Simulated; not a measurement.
# Charge state +1 of O_C in SiC (P6_3mc), part 2 of 2

Aim: the structure, spin and electronic states of O_C in SiC (P6_3mc) with charge +1. The model is a cell of 108 host atoms with 1 C taken out and 1 O put in.

Plane-wave PAW DFT, r2SCAN; relaxation and single points of a defect supercell at fixed charge in a uniform background.

So far: Set-up; Relaxing the atoms, r2SCAN.

### Step 3. Single point on the relaxed structure

Level of this step: plane-wave PAW DFT, r2SCAN; single point of a charged defect supercell on the structure relaxed with r2SCAN; PAW set soft_1.

The relaxed structure is kept and the sampling changed to a 2×2×2 shifted mesh. This run also reports how far each state near the gap is spread, and the spin density at the nuclei.

The sampling is now a 2×2×2 shifted mesh.

qp1_M1.point/input.yaml

```yaml
crystal:
  checkpoint: "../qp1_M1.relax.run"
  host: checkpoint
total_charge: 1
basis:
  ecutwfc: 500
  xc_grid: 2
hamiltonian:
  xc: r2scan
  pseudopotentials: { kind: paw, paw: { folder: soft_1 } }
kpoints:
  mp_grid: { grid: [2, 2, 2], shift: [0.5, 0.5, 0.5] }
magnetization:
  spin_polarized: true
  initial_magnetization: 1
  spin_locking: { lock_magnetization: hard }
scf:
  occupations: { method: fermi_dirac, width: 0.01 }
  max_iter: 80
output:
  forces: true
  eigenvalues: true
  charged_corrections:
    epsilon: [7.09, 7.09, 7.35]
    static_epsilon: [10.43, 10.43, 10.95]
    defect_position: [0.555556, 0.444444, 0.541528]
  eigenstates: { localisation: true }
  populations: true
  efg: {}
checkpoint:
  read: "../qp1_M1.relax.run"
  write: "../qp1_M1.point.run"
  compress: false
  write_wavefunctions: false
  write_every: 100000
```

The run is started by

```bash
> dft run input.yaml --threads 4 --pin off --max-ram 15073MiB --backend cpu --events-out ev --progress --plain --runs-dir out
```

Numbers of over 12 decimals in the logs are rounded to 6 here.

Output:

```text
[...]
crystal.checkpoint: the structure is that of <dir>, a `relax` run, at its step 9: its result, under r2scan at a charge of 1 e; 108 atoms read, 0 with a starting moment; crystal.structure_sha256 for this input is
[...]
Crystal: 108 atoms, lattice volume = 1116.095 Å³
Basis set: ecut = 500 eV, 28399 PW (Γ), exchange–correlation on 144×144×240 points (8 copies of the dense FFT grid, shifted against one another)
Bands: 325, of which v1, the nominal top of the filled ones, is band 217 counted from 1 (216 counted from 0)
Symmetry: 1 space group operations
[...]
k-points: 4 of 8 (time reversal used)
[...]
Stability of the state it starts from, as read at its close in the collinear treatment: not read, because the mixer in use, unlike msr1, does not test its closes by its own steps (another_mixer); its run was given moments
Starting moments: Σ|m| = 1 μB on 108 of 108 sites; this step starts from the density that it was given
[...]
SCF iter  11: F=-48457.589840 eV  HF=-48457.589840 eV  |F-HF|=1.32e-9  |Δ(HF+E_count)|=   1.10e-9  Δρ=5.35e-7 (↑5.35e-7 ↓5.33e-7)  dr2=9.11e-9  dr2_τ=4.33e-11  dr2_m=2.61e-10  M=1.000 μB ∫|m|=1.178 μB  ethr=9.00e-12  ⟨swp⟩=3.5  Hψ=5668  notcnv=0
SCF 1 converged in 11 iterations: F = -48457.589840 eV  dr2 = 9.11e-9
[...]
this state was not tested for a lower state beside it, because the mixer in use, unlike msr1, does not test its closes by its own steps (another_mixer; see scf.mixing.algorithm and scf.lower_state_search)
SCF converged after 11 iterations
Magnetization: 1.0000 μB (217.0000 up, 216.0000 down)
Absolute magnetization: 1.1801 μB (∫|ρ↑−ρ↓|, with the PAW one-centre terms)
[...]
Per-site moments (μB) at R_I (Å): [(0.000699084, 0.774972), (0.000547884, 0.773093), (0.00337015, 0.773847), [... 105 left out ...]
Free energy (F): -48457.589840 eV
[...]
Internal energy: -48457.589840 eV  (E = F + TS)
E sigma→0 (E₀):  -48457.589840 eV
Fermi energy:    11.485520 (↑ 11.748823, ↓ 10.507335) eV
[...]
--- Forces (eV/Å), atoms counted from 1 ---
  atom   1  Si     0.02212240    -0.01498773     0.03106368
  atom   2  Si    -0.04300074     0.02204126     0.05503961
  [... 8 atoms left out ...]
  atom  11  C     -0.03359751     0.06530521    -0.02156374
  [... 11 atoms left out ...]
  atom  23  C     -0.07783705     0.02172272    -0.05502223
  [... 23 atoms left out ...]
  atom  47  C     -0.01270675     0.05385135     0.00158450
  [... 3 atoms left out ...]
  atom  51  Si    -0.07155789     0.05861312     0.00175846
  [... 1 atom left out ...]
  atom  53  Si     0.03188543    -0.11097859     0.08961555
  [... 5 atoms left out ...]
  atom  59  O      0.07523458    -0.04811526    -0.00869196
  [... 29 atoms left out ...]
  atom  89  Si     0.00458532    -0.00205176    -0.06197497
  [... 5 atoms left out ...]
  atom  95  C     -0.04708257    -0.01746645     0.00221881
  [... 5 atoms left out ...]
  atom 101  Si     0.11477569     0.03126100     0.09852638
  [... 5 atoms left out ...]
  atom 107  C     -0.07650275    -0.01401754    -0.03099910
  [... 1 atom left out ...]
  max |Σ_I F_I| component: 6.57e-2 eV/Å
--- PAW observables at the nuclei: V_zz in 10²¹ V/m², potentials from the cell's mean, atoms counted from 1 ---
  [... 20 lines on atoms farther from the defect left out ...]
  atom  11  C  V_zz =    +0.534709   η = 0.6849   by run symmetry: allowed
            electrostatic potential = -418.130882 V   contact ρ = 865.552324 e/Å³   contact ρ_s (e/Å³): all electrons +0.040634, valence +0.037127
  [... 22 lines on atoms farther from the defect left out ...]
  atom  23  C  V_zz =    +0.508487   η = 0.5064   by run symmetry: allowed
[...]
atom  47  C  V_zz =    +0.550763   η = 0.4794   by run symmetry: allowed
[...]
atom  51  Si V_zz =    +6.791023   η = 0.0255   by run symmetry: allowed
[...]
atom  53  Si V_zz =    +8.502682   η = 0.1210   by run symmetry: allowed
[...]
atom  59  O  V_zz =    -6.826886   η = 0.0021   by run symmetry: allowed
[...]
atom  89  Si V_zz =    +8.577190   η = 0.0993   by run symmetry: allowed
[...]
atom  95  C  V_zz =    +0.550761   η = 0.4787   by run symmetry: allowed
[...]
atom 101  Si V_zz =    +8.495764   η = 0.1237   by run symmetry: allowed
[...]
atom 107  C  V_zz =    +0.534088   η = 0.6841   by run symmetry: allowed
[...]
F Makov-Payne    = n/a  (the rows are of the electrons' constant alone; dft place-levels tells what screens the charge)
[...]
--- Band table (eV; the first three rows and the last of 8) ---
[...]
[... further k-points left out ...]
--- Löwdin populations: 108 sites ---
  site symbol       q [e]    m [muB]
     0     Si      2.9264     0.0028
     1     Si      2.9248     0.0015
  [... 8 atoms left out ...]
    10      C      4.9607     0.0014
  [... 11 atoms left out ...]
    22      C      4.9631     0.0023
  [... 23 atoms left out ...]
    46      C      4.9621     0.0017
  [... 3 atoms left out ...]
    50     Si      3.0664     0.3617
  [... 1 atom left out ...]
    52     Si      2.8495     0.0622
  [... 5 atoms left out ...]
    58      O      6.6977     0.0539
  [... 29 atoms left out ...]
    88     Si      2.8523     0.0627
  [... 5 atoms left out ...]
    94      C      4.9621     0.0017
  [... 5 atoms left out ...]
   100     Si      2.8494     0.0621
  [... 5 atoms left out ...]
   106      C      4.9607     0.0014
  [... 1 atom left out ...]
  spilling = 0.010282 (of n_electrons = 433.000000)
```

Elapsed: 3.4 min, on 4 threads of Intel Xeon Platinum 8488C (Sapphire Rapids), shared host; peak memory 9.3 GiB; 12 min of CPU time.

Under r2SCAN at a 2×2×2 shifted mesh the largest force component on this structure is 0.13 eV/Å, so it isn't at rest in these settings.

From eigenstates.tsv, first k-point; energies on the run's zero. The participation number counts the atoms that a state is spread over, of 108; bands count from 0.

```csv
spin,band,energy (eV),occupation,participation,largest share on,share
down,210,8.686,1.00,66.2,C72,0.03
down,211,8.763,1.00,67.1,C94,0.03
down,212,8.877,1.00,75.0,C10,0.03
down,213,8.930,1.00,69.5,C24,0.03
down,214,9.004,1.00,65.3,C79,0.03
down,215,9.142,1.00,70.0,C36,0.03
down,216,11.762,0.00,33.4,Si51,0.11
down,217,12.267,0.00,94.2,Si75,0.02
down,218,12.476,0.00,70.1,Si64,0.03
down,219,12.575,0.00,92.7,Si88,0.02
down,220,12.736,0.00,90.3,Si51,0.02
up,211,8.758,1.00,66.9,C94,0.03
up,212,8.870,1.00,74.6,C10,0.03
up,213,8.924,1.00,69.0,C24,0.03
up,214,8.998,1.00,65.3,C79,0.03
up,215,9.136,1.00,69.4,C36,0.03
up,216,11.342,1.00,17.5,Si51,0.20
up,217,12.232,0.00,87.6,Si89,0.02
up,218,12.424,0.00,74.9,Si51,0.03
up,219,12.551,0.00,90.4,Si88,0.02
up,220,12.654,0.00,79.2,Si51,0.04
up,221,12.907,0.00,57.5,Si51,0.07
```

Under r2SCAN at the first k-point of a 2×2×2 shifted mesh, the highest filled state is spin up, spread over 17 of 108 atoms, and the lowest empty one, 0.42 eV above it, is spin down, spread over 33 of 108 atoms.

Löwdin populations of the atoms near the centre, and their excess over far atoms of the same element, which can also hold differences between inequivalent host sites (the log counts sites from 0):

```csv
atom,distance from the centre (Å),electrons,excess
O59,0.23,6.698,-
Si89,1.96,2.852,-0.083
Si53,1.97,2.850,-0.086
Si101,1.97,2.849,-0.086
Si51,2.21,3.066,0.131
C95,3.05,4.962,-0.011
C47,3.06,4.962,-0.011
C11,3.06,4.961,-0.013
```

The largest moments in the atoms' spheres: Si51 0.07, O59 0.04, Si53 0.01, Si101 0.01, Si89 0.01, C31 0.01 μB.

Contact couplings A = (2/3) μ0 ge μB gN μN ρs / (2S h), for each element's most abundant magnetic isotope:

```csv
atom,isotope,distance from the centre (Å),contact spin density (e/Å³),A (MHz)
O59,17O,0.23,2.99,-268.5
Si51,29Si,2.21,1.14,-150.0
Si50,29Si,3.18,0.379,-49.9
Si53,29Si,1.97,0.219,-28.9
Si101,29Si,1.97,0.219,-28.8
Si89,29Si,1.96,0.196,-25.8
Si37,29Si,4.78,0.183,-24.1
Si85,29Si,4.78,0.182,-24.0
Si49,29Si,4.77,0.159,-21.0
C31,13C,6.17,0.102,17.0
```

From the caveats of place-levels on the r2SCAN run of this state at a 2×2×2 shifted mesh, each cut to its opening words:

- charge +1 (1 μB): it parts from the run at its places by a charge that spreads by about 1.8 Å along one vector (1.4 Å or more is wide), by the spins about the atoms, where the [...]
- charge +1 (1 μB): flagged: stability check not made

### Step 4. What came out

```yaml
charge: +1
total_moment: 1.00 μB, locked in the input
energy_gained_in_the_first_finished_relaxation_of_this_state_as_set_up: 4.45 eV, from the randomly displaced start
largest_displacement_from_the_ideal_sites: 0.32 Å
neighbours_of_o59: Si 1.89, Si 1.90, Si 1.91, Si 2.44, C 2.91, C 2.91, C 2.91, Si 2.95 Å
correction_by_place_levels_image_charge_and_alignment_r2scan: 0.17 eV
move_of_o59_off_its_site: 0.23 Å
highest_filled_state_at_the_first_k_point: spin up, spread over 17 of 108 atoms
lowest_empty_state_at_the_first_k_point: 0.42 eV above it, spin down, spread over 33 of 108 atoms
largest_contact_hyperfine_coupling: -268 MHz (17O, O59)
```

At charge +1 the cell relaxes by 4.45 eV from its start (a figure that depends in part on that start) in its first finished relaxation; after the last one (r2SCAN) atoms stand up to 0.32 Å from the ideal sites; at the first k-point the highest filled state is spread over 17 of 108 atoms and the lowest empty one lies 0.42 eV above it. place-levels (r2SCAN) holds charge +1 at 1 μB, and puts (+2/+1) at 1.58 eV and (+1/0) at 2.06 eV above the valence top, with a gap of 2.37 eV. The energy fell by 4.451 eV from the randomly displaced start; against the sites as typed, Si51 ends farthest off, by 0.32 Å, once the mean shift is taken out. Against a neutral run at the same places, place-levels reads the difference in charge as wide (1.79 Å where it is widest against the cell, wide from 1.39 Å); the carrier so read can be that of either run. Limits: r2SCAN makes the gap too small and tends to spread out bound carriers; force components of up to 0.13 eV/Å remain in a run at the final settings.

[Logs are printed without paths, hosts, clocks, repeated set-up lines and the standing remarks that a program may print on its own settings, such as how far it seeks lower states.]

[Hosts, paths, dates, database ids (printed as entryN), source tags and the programs' standing remarks are cut or masked in the printed files.]

[A defect's name tells the site on which it was built; relaxed atoms can leave that site.]

[For some hosts the program warned that the k-mesh of the response run may be too coarse for force constants and the static dielectric constant; such warnings are not shown here.]
